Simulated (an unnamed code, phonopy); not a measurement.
# How KI (Fm-3m) expands on warming, part 4 of 5

How much does KI expand with temperature?

Measurements to reproduce:
- volume expansion coefficient 113.7 1e-6/K near room temperature (given in “Descriptors for thermal expansion in solids”, 2017, arXiv:1701.03966)

unnamed code; DFT LDA, scalar-relativistic, plane waves, PAW.

So far, principal linear expansion coefficients at 298 K (× 1e-6/K): step 6 (the quasi-harmonic study, cutoff 487.2 eV, k-mesh 8×8×8) 71.8.

## 8. Phonons on strained cells, k-mesh 4×4×4, q-mesh 4×4×4

Thermal expansion follows from how the free energy of the vibrations (and of the electrons in a metal) changes with strain, so the program makes strained cells, their phonons and a fit in one run.

This step: DFT LDA, scalar-relativistic, plane waves, PAW (unnamed code).

The input, input.yaml:

```yaml
crystal:
  lattice:
    - [0.0, 3.4087162881, 3.4087162881]
    - [3.4087162881, 0.0, 3.4087162881]
    - [3.4087162881, 3.4087162881, 0.0]
  atoms:
    - { symbol: K, position: [0.0, 0.0, 0.0] }
    - { symbol: I, position: [0.5, 0.5, 0.5] }
kpoints:
  mp_grid: { grid: [4, 4, 4] }
hamiltonian:
  xc: lda
scf:
  occupations: { method: fixed }
output:
  eigenvalues: true
phonons:
  method: dfpt
  qmesh: [4, 4, 4]
  temperatures: { t_max: 500.0, t_step: 25 }
  thermal_expansion: {}
```

Command:

```
$ dft run input.yaml --threads 4 --pin off --max-ram 16384MiB --backend cpu --events-out ev --progress --plain --runs-dir out
```

Numbers of over 12 decimals in the logs are rounded to 6 here.

Output:

```text
[...]
Crystal: 2 atoms, lattice volume = 79.214 Å³
Basis set: ecut = 487.2 eV, 1917 PW (Γ), exchange–correlation on 72×72×72 points (8 copies of the dense FFT grid, shifted against one another)
Bands: 17, of which v1, the nominal top of the filled ones, is band 13 counted from 1 (12 counted from 0)
Symmetry: 48 space group operations
[...]
k-points: 8 of 64
[...]
SCF iter   1: F=—  HF=-8855.099922 eV  |F-HF|=—  |Δ(HF+E_count)|=         —  Δρ=4.78e-3  dr2=7.90e-3  ethr=1.77e-3  ⟨swp⟩=5.5  Hψ=654  notcnv=0  defer=13
[...]
SCF iter   9: F=-8855.096862 eV  HF=-8855.096862 eV  |F-HF|=1.82e-12  |Δ(HF+E_count)|=  3.09e-11  Δρ=3.12e-8  dr2=1.63e-12  ethr=1.00e-12  ⟨swp⟩=10.5  Hψ=846  notcnv=0
SCF 1 converged in 9 iterations: F = -8855.096862 eV  dr2 = 1.63e-12
[...]
relax step   1: F+E_penalty+E_count = -8855.09686203 eV  Δ(F+E_penalty+E_count) = +0.000e0 eV  max|allowed force component| = 2.025e-29 eV/Å  Δτ_max = 0.0000 Å  (9 SCF iters, accepted)
SCF converged after 9 iterations
Free energy (F): -8855.096862 eV
[...]
Internal energy: -8855.096862 eV  (E = F + TS)
E sigma→0 (E₀):  -8855.096862 eV
Fermi energy:    2.902469 eV
[...]
--- Stress (GPa, compression-positive) ---
        0.013557      -0.000000      -0.000000
        0.000000       0.013557      -0.000000
       -0.000000      -0.000000       0.013557
  P = ⅓ Tr σ = 0.0136 GPa (0.136 kbar)
--- Band table (eV; the first three rows and the last of 8) ---
  k-point 0: bands = [... 9 lower, -7.8918, 2.9025, 2.9025, 2.9025, 6.7705, 9.1381, 9.1381, 9.1381]
  k-point 1: bands = [... 9 lower, -7.6201, 1.9361, 2.6599, 2.6599, 7.9135, 9.3654, 9.8227, 9.8227]
  k-point 2: bands = [... 9 lower, -7.3948, 1.2487, 2.4457, 2.4457, 8.2647, 10.6272, 11.1147, 11.1147]
  k-point 7: bands = [... 9 lower, -7.5673, 2.0078, 2.0078, 2.1307, 9.1794, 9.1794, 9.5841, 11.2371]
── thermal expansion: 3 new cells, 3 in all ──
thermal expansion: relaxation of cell 2
thermal expansion: relaxation of cell 3
── thermal expansion: 2 new cells, 5 in all ──
thermal expansion: relaxation of cell 4
thermal expansion: lower-state search of cell 4
thermal expansion: phonons of cell 4
thermal expansion: relaxation of cell 5
thermal expansion: phonons of cell 5
── thermal expansion: 6 new cells, 11 in all ──
thermal expansion: relaxation of cell 6
thermal expansion: relaxation of cell 7
thermal expansion: relaxation of cell 8
thermal expansion: relaxation of cell 9
thermal expansion: relaxation of cell 10
thermal expansion: relaxation of cell 11
thermal expansion: phonons of cell 6
thermal expansion: phonons of cell 7
thermal expansion: phonons of cell 8
--- Relaxed structure (1 steps of the walk, 1 accepted, 0 SCFs on fresh bases) ---
  F+E_penalty+E_count = -8855.09686203 eV   max|allowed force component| = 2.025e-29 eV/Å
  atoms:
    - { symbol: K, position: [0.0, 0.0, 0.0] }
    - { symbol: I, position: [0.5, 0.5, 0.5] }
--- Thermal expansion: 11 cells in 3 rounds, 0 GPa ---
  no lower state was reached at cell 4
  without vibrations: a 4.82202, b 4.82202, c 4.82202 Å, V 79.2814 Å³, B 16.00 GPa
  at 0 K: a 4.83335, b 4.83335, c 4.83335 Å, V 79.8416 Å³, B 15.64 GPa
  zero-point expansion: a +0.235, b +0.235, c +0.235, V +0.707 %
[...]
0.00    4.83335    4.83335    4.83335    79.8416 |    0.00    0.00    0.00    0.00 |   87.46 |     0.000     0.000 |    15.64    15.64
    50.00    4.83511    4.83511    4.83511    79.9291 |   18.88   18.88   18.88   56.63 |  100.78 |    32.060    31.940 |    15.47    15.53
   100.00    4.84130    4.84130    4.84130    80.2363 |   30.00   30.00   30.00   89.99 |  107.30 |    44.473    43.884 |    15.05    15.25
   150.00    4.84911    4.84911    4.84911    80.6254 |   34.04   34.04   34.04  102.11 |  111.47 |    48.195    47.087 |    14.59    14.93
   200.00    4.85769    4.85769    4.85769    81.0539 |   36.52   36.52   36.52  109.56 |  115.01 |    49.958    48.305 |    14.11    14.59
   250.00    4.86682    4.86682    4.86682    81.5120 |   38.60   38.60   38.60  115.80 |  118.38 |    51.123    48.884 |    13.61    14.23
   298.15    4.87611    4.87611    4.87611    81.9793 |   40.55   40.55   40.55  121.65 |       - |    52.050    49.191 |    13.12    13.88
   325.00    4.88149    4.88149    4.88149    82.2512 |   41.67   41.67   41.67  125.01 |  123.53 |    52.538    49.307 |    12.84    13.68
   375.00    4.89194    4.89194    4.89194    82.7804 |   43.88   43.88   43.88  131.63 |  127.16 |    53.448    49.460 |    12.31    13.30
   425.00    4.90297    4.90297    4.90297    83.3420 |   46.31   46.31   46.31  138.92 |  131.04 |    54.405    49.561 |    11.77    12.92
   475.00    4.91467    4.91467    4.91467    83.9397 |   49.04   49.04   49.04  147.13 |  135.22 |    55.454    49.632 |    11.20    12.52
   500.00    4.92079    4.92079    4.92079    84.2537 |   50.55   50.55   50.55  151.65 |  137.45 |    56.026    49.659 |    10.91    12.31
[...]
vibrations' free energy: its fit leaves 0.0003 meV an atom at the most
  the electrons' free energy at temperature is not in it: every band gap is over 0.52 eV
  free energies summed between the sampled wave vectors
[...]
band gaps on the cells' k-points are 3.618 to 3.947 eV
```

It took 3.1 min on 4 threads of Intel Xeon Platinum 8488C (Sapphire Rapids), shared host; peak memory 0.73 GiB; 11 min of CPU time.

Numbers from this step:

```yaml
pressure: 0.01356 GPa
gap_on_the_k_mesh: 3.868 eV
volume_expansion_coefficient_at_298_k: 121.7 1e-6/K
c_p_at_298_k: 26.02 J/mol-atom/K
entropy_at_298_k: 52.42 J/mol-atom/K
isothermal_bulk_modulus_at_298_k: 13.12 GPa
grueneisen_parameter_at_298_k: 1.602
volume_at_298_k: 40.99 Å³/atom
principal_linear_expansion_coefficients_at_298_k: 40.55, 40.55, 40.55 1e-6/K
```

Strained cells of the study; zero-point energy where phonons were solved; the pressures are stresses at a fixed cutoff and can carry an offset from the finite basis. Expansion cells, by row:

```tsv
cell	|a| (Å)	|b| (Å)	|c| (Å)	V (Å³/atom)	E - E_lowest (meV/atom)	pressure, compression positive (GPa)	gap (eV)	zero-point energy (meV/atom)
1	4.821	4.821	4.821	39.61	0	0.008	3.868	-
2	4.859	4.859	4.859	40.57	1.028	-0.354	3.806	-
3	4.782	4.782	4.782	38.67	1.246	0.415	3.933	-
4	4.822	4.822	4.822	39.65	0	-0.011	3.865	15.39
5	4.847	4.847	4.847	40.25	0.456	-0.241	3.826	14.97
6	4.884	4.884	4.884	41.2	2.832	-0.566	3.766	14.34
7	4.916	4.916	4.916	41.99	6.216	-0.805	3.719	13.83
8	4.947	4.947	4.947	42.81	10.82	-1.02	3.673	13.32
9	4.775	4.775	4.775	38.48	1.788	0.504	3.947	-
10	4.799	4.799	4.799	39.06	0.429	0.238	3.905	-
11	4.987	4.987	4.987	43.84	18.18	-1.259	3.618	-
```

Quasi-harmonic; a, b, c are the run's own cell vectors. Expansion, by row:

```tsv
T (K)	a (Å)	b (Å)	c (Å)	alpha (deg)	beta (deg)	gamma (deg)	cell volume (Å³/cell)	alpha_a (1e-6/K)	alpha_b (1e-6/K)	alpha_c (1e-6/K)	alpha_V (1e-6/K)	C_P (J/mol-atom/K)	C_V (J/mol-atom/K)	S (J/mol-atom/K)	B_T (GPa)	B_S (GPa)	Grueneisen	extrapolation	fit error (1e-6/K)
0	4.833	4.833	4.833	60	60	60	79.84	0	0	0	0	0	0	0	15.64	15.64	-	0	0
25	4.834	4.834	4.834	60	60	60	79.85	6.24	6.24	6.24	18.71	7.768	7.764	4.052	15.61	15.62	0.904	0	0.01
50	4.835	4.835	4.835	60	60	60	79.93	18.88	18.88	18.88	56.63	16.03	15.97	12.24	15.47	15.53	1.32	0	0.01
75	4.838	4.838	4.838	60	60	60	80.07	26.13	26.13	26.13	78.39	20.18	20.01	19.63	15.27	15.4	1.442	0	0.02
100	4.841	4.841	4.841	60	60	60	80.24	30	30	30	89.99	22.24	21.94	25.75	15.05	15.25	1.491	0	0.03
125	4.845	4.845	4.845	60	60	60	80.42	32.36	32.36	32.36	97.09	23.38	22.96	30.84	14.82	15.09	1.518	0	0.04
150	4.849	4.849	4.849	60	60	60	80.63	34.04	34.04	34.04	102.1	24.1	23.54	35.17	14.59	14.93	1.536	0	0.04
175	4.853	4.853	4.853	60	60	60	80.84	35.37	35.37	35.37	106.1	24.6	23.91	38.93	14.35	14.76	1.55	0	0.04
200	4.858	4.858	4.858	60	60	60	81.05	36.52	36.52	36.52	109.6	24.98	24.15	42.24	14.11	14.59	1.562	0	0.04
225	4.862	4.862	4.862	60	60	60	81.28	37.58	37.58	37.58	112.7	25.29	24.32	45.2	13.86	14.41	1.572	0	0.04
250	4.867	4.867	4.867	60	60	60	81.51	38.6	38.6	38.6	115.8	25.56	24.44	47.88	13.61	14.23	1.583	0	0.05
275	4.872	4.872	4.872	60	60	60	81.75	39.61	39.61	39.61	118.8	25.81	24.53	50.32	13.36	14.05	1.593	0	0.06
298.1	4.876	4.876	4.876	60	60	60	81.98	40.55	40.55	40.55	121.7	26.02	24.6	52.42	13.12	13.88	1.602	0	0.07
300	4.876	4.876	4.876	60	60	60	82	40.63	40.63	40.63	121.9	26.04	24.6	52.58	13.1	13.87	1.603	0	0.07
325	4.881	4.881	4.881	60	60	60	82.25	41.67	41.67	41.67	125	26.27	24.65	54.67	12.84	13.68	1.613	0	0.08
350	4.887	4.887	4.887	60	60	60	82.51	42.75	42.75	42.75	128.2	26.5	24.7	56.63	12.58	13.5	1.623	0	0.1
375	4.892	4.892	4.892	60	60	60	82.78	43.88	43.88	43.88	131.6	26.72	24.73	58.46	12.31	13.3	1.633	0	0.11
400	4.897	4.897	4.897	60	60	60	83.06	45.06	45.06	45.06	135.2	26.96	24.76	60.2	12.04	13.11	1.644	0	0.11
425	4.903	4.903	4.903	60	60	60	83.34	46.31	46.31	46.31	138.9	27.2	24.78	61.84	11.77	12.92	1.655	0	0.09
450	4.909	4.909	4.909	60	60	60	83.64	47.63	47.63	47.63	142.9	27.46	24.8	63.4	11.49	12.72	1.667	0	0.07
475	4.915	4.915	4.915	60	60	60	83.94	49.04	49.04	49.04	147.1	27.73	24.82	64.89	11.2	12.52	1.679	0	0.07
500	4.921	4.921	4.921	60	60	60	84.25	50.55	50.55	50.55	151.7	28.01	24.83	66.32	10.91	12.31	1.691	0	0.15
```

Table of expansion coefficient by temperature; values in 1e-6/K:

```tsv
temperature (K)	volume	principal 1
0	0	0
25	18.7	6.24
50	56.6	18.9
75	78.4	26.1
100	90.0	30
125	97.1	32.4
150	102	34.0
175	106	35.4
200	110	36.5
225	113	37.6
250	116	38.6
275	119	39.6
298	122	40.5
300	122	40.6
325	125	41.7
350	128	42.8
375	132	43.9
400	135	45.1
425	139	46.3
450	143	47.6
475	147	49.0
500	152	50.5
```

Changing the q-mesh (1×1×1 → 4×4×4) and the k-mesh (8×8×8 → 4×4×4) takes the volume expansion at 298 K from 216 to 122 × 10⁻⁶/K and B_T from 11.4 to 13.1 GPa.

## 9. Quasi-harmonic fit by phonopy

This step: DFT LDA, scalar-relativistic, plane waves, PAW (phonopy 4.10.0).

This step gave:

* volume expansion coefficient at 300 K: 122.1 1e-6/K
* isothermal bulk modulus at 300 K: 13.08 GPa
* C_P at 300 K: 26.07 J/mol-atom/K
* Grüneisen parameter at 300 K: 1.603

Energy (each curve on its own zero) against volume; values in meV/atom:

```tsv
volume (Å³/atom)	static	F at 0 K	F at 300 K	F at 500 K
39.65	0	1.02	4.72	7.77
40.25	0.46	1.06	3.36	5.24
41.20	2.83	2.8	2.81	2.8
41.99	6.22	5.67	3.71	2.08
42.81	10.8	9.77	5.73	2.42
```

Phonopy-qha, vinet fit of F(V) at each temperature. Qha vinet, by row:

```tsv
T (K)	fitted volume (Å³/atom)	alpha_V (1e-6/K)	B_T (GPa)	C_P (J/mol-atom/K)	Grueneisen
75	40.03	77.14	15.19	20.23	1.411
100	40.12	89.69	14.98	22.34	1.479
125	40.21	97.18	14.75	23.47	1.513
150	40.31	102.3	14.53	24.18	1.533
175	40.42	106.4	14.3	24.66	1.548
200	40.53	109.9	14.06	25.03	1.561
225	40.64	113	13.82	25.34	1.572
250	40.76	116.1	13.58	25.6	1.583
275	40.88	119.1	13.33	25.84	1.593
300	41	122.1	13.08	26.07	1.603
325	41.13	125.2	12.83	26.29	1.613
350	41.26	128.3	12.57	26.52	1.624
375	41.39	131.7	12.31	26.74	1.634
400	41.53	135.2	12.05	26.97	1.645
425	41.67	138.8	11.78	27.21	1.656
450	41.82	142.7	11.51	27.47	1.668
475	41.97	146.8	11.23	27.73	1.679
```

The volume expansion coefficient by temperature; values in 1e-6/K:

```tsv
temperature (K)	phonopy-qha, Vinet	unnamed code's own study
75	77.1	78.4
100	89.7	90.0
125	97.2	97.1
150	102	102
175	106	106
200	110	110
225	113	113
250	116	116
275	119	119
300	122	122
325	125	125
350	128	128
375	132	132
400	135	135
425	139	139
450	143	143
475	147	147
```

The fit gives a volume expansion of 122 × 10⁻⁶/K at 300 K, against 122 at 298 K from the study itself, whose static fit uses more cells.

## 10. Relaxing at another setting

The functional, the potentials or the cutoff change, so the crystal is relaxed again at the new setting.

This step: DFT LDA, scalar-relativistic, plane waves, PAW (unnamed code).

input.yaml, the sections that differ from step 8:

```yaml
kpoints:
  mp_grid: { grid: [8, 8, 8] }
output:
  forces: true
  stress: true
  eigenvalues: true
basis:
  ecutwfc: 320.0
relax:
  adjacent_minimum: "off"
  f_tol: 0.001
  max_steps: 60
  cell: { stress_tol: 0.01 }
# crystal, hamiltonian, scf: as in step 8
# phonons: removed
```

Output:

```text
Warning: basis.ecutwfc = 320 eV is below the records' recommended 420 eV, and the density's cutoff is lower with it unless basis.ecutrho_ratio is high enough to keep the records' density cutoff: compare with a run at a higher cutoff
[...]
Crystal: 2 atoms, lattice volume = 79.214 Å³
Basis set: ecut = 320 eV, 965 PW (Γ)
[...]
k-point 28: bands = [... 9 lower, -7.5694, 2.0065, 2.0065, 2.1293, 9.1806, 9.1806, 9.5849, 11.2414]
--- Relaxed structure (1 steps of the walk, 1 accepted, 1 SCFs on fresh bases) ---
[...]
cell:  # Å, volume = 79.2141 Å³
    - [0.0, 3.4087162881, 3.4087162881]
    - [3.4087162881, 0.0, 3.4087162881]
    - [3.4087162881, 3.4087162881, 0.0]
  atoms:
    - { symbol: K, position: [0.0, 0.0, 0.0] }
    - { symbol: I, position: [0.5, 0.5, 0.5] }
[key lines of the parts left out:]
SCF converged after 5 iterations
Free energy (F): -8855.070365 eV
Fermi energy:    2.901898 eV
P = ⅓ Tr σ = -0.0003 GPa (-0.003 kbar)
```

Elapsed: 0.82 s, on 4 threads; peak memory 0.38 GiB.

Little changed from the start: no atom moved by 0.005 Å and no cell edge by 0.1 %.

This step gave:

```
pressure : -2.57e-4 GPa
```

The residual pressure is -2.6e-4 GPa, small enough for phonons.

## 11. Phonons on strained cells, cutoff 320 eV, q-mesh 4×4×4

Thermal expansion follows from how the free energy of the vibrations (and of the electrons in a metal) changes with strain, so the program makes strained cells, their phonons and a fit in one run.

input.yaml, the sections that differ from step 10:

```yaml
output:
  eigenvalues: true
phonons:
  method: dfpt
  qmesh: [4, 4, 4]
  temperatures: { t_max: 500.0, t_step: 25 }
  thermal_expansion: {}
# crystal, kpoints, hamiltonian, scf, basis: as in step 10
# relax: removed
```

Output:

```text
[...]
Warning: basis.ecutrho_ratio = 4 (ecutrho = 1280 eV) is below the records' recommended 1680 eV
[...]
Crystal: 2 atoms, lattice volume = 79.214 Å³
Basis set: ecut = 320 eV, 965 PW (Γ), exchange–correlation on 60×60×60 points (8 copies of the dense FFT grid, shifted against one another)
[...]
[key lines of the parts left out:]
SCF converged after 8 iterations
Free energy (F): -8855.070366 eV
Fermi energy:    2.901899 eV
P = ⅓ Tr σ = -0.0003 GPa (-0.003 kbar)
band gaps on the cells' k-points are 3.630 to 3.953 eV
```

It took 8.1 min on 4 threads; peak memory 1.5 GiB; 31 min of CPU time.

(Continued in part 5 of 5.)

[Logs are printed without paths, hosts, clocks, repeated set-up lines and the standing remarks that a program may print on its own settings, such as how far it seeks lower states.]

[Hosts, paths, dates, database ids (printed as entryN), source tags and the programs' standing remarks are cut or masked in the printed files.]

[A step with changed settings may run another functional than the one named; its input shows which.]
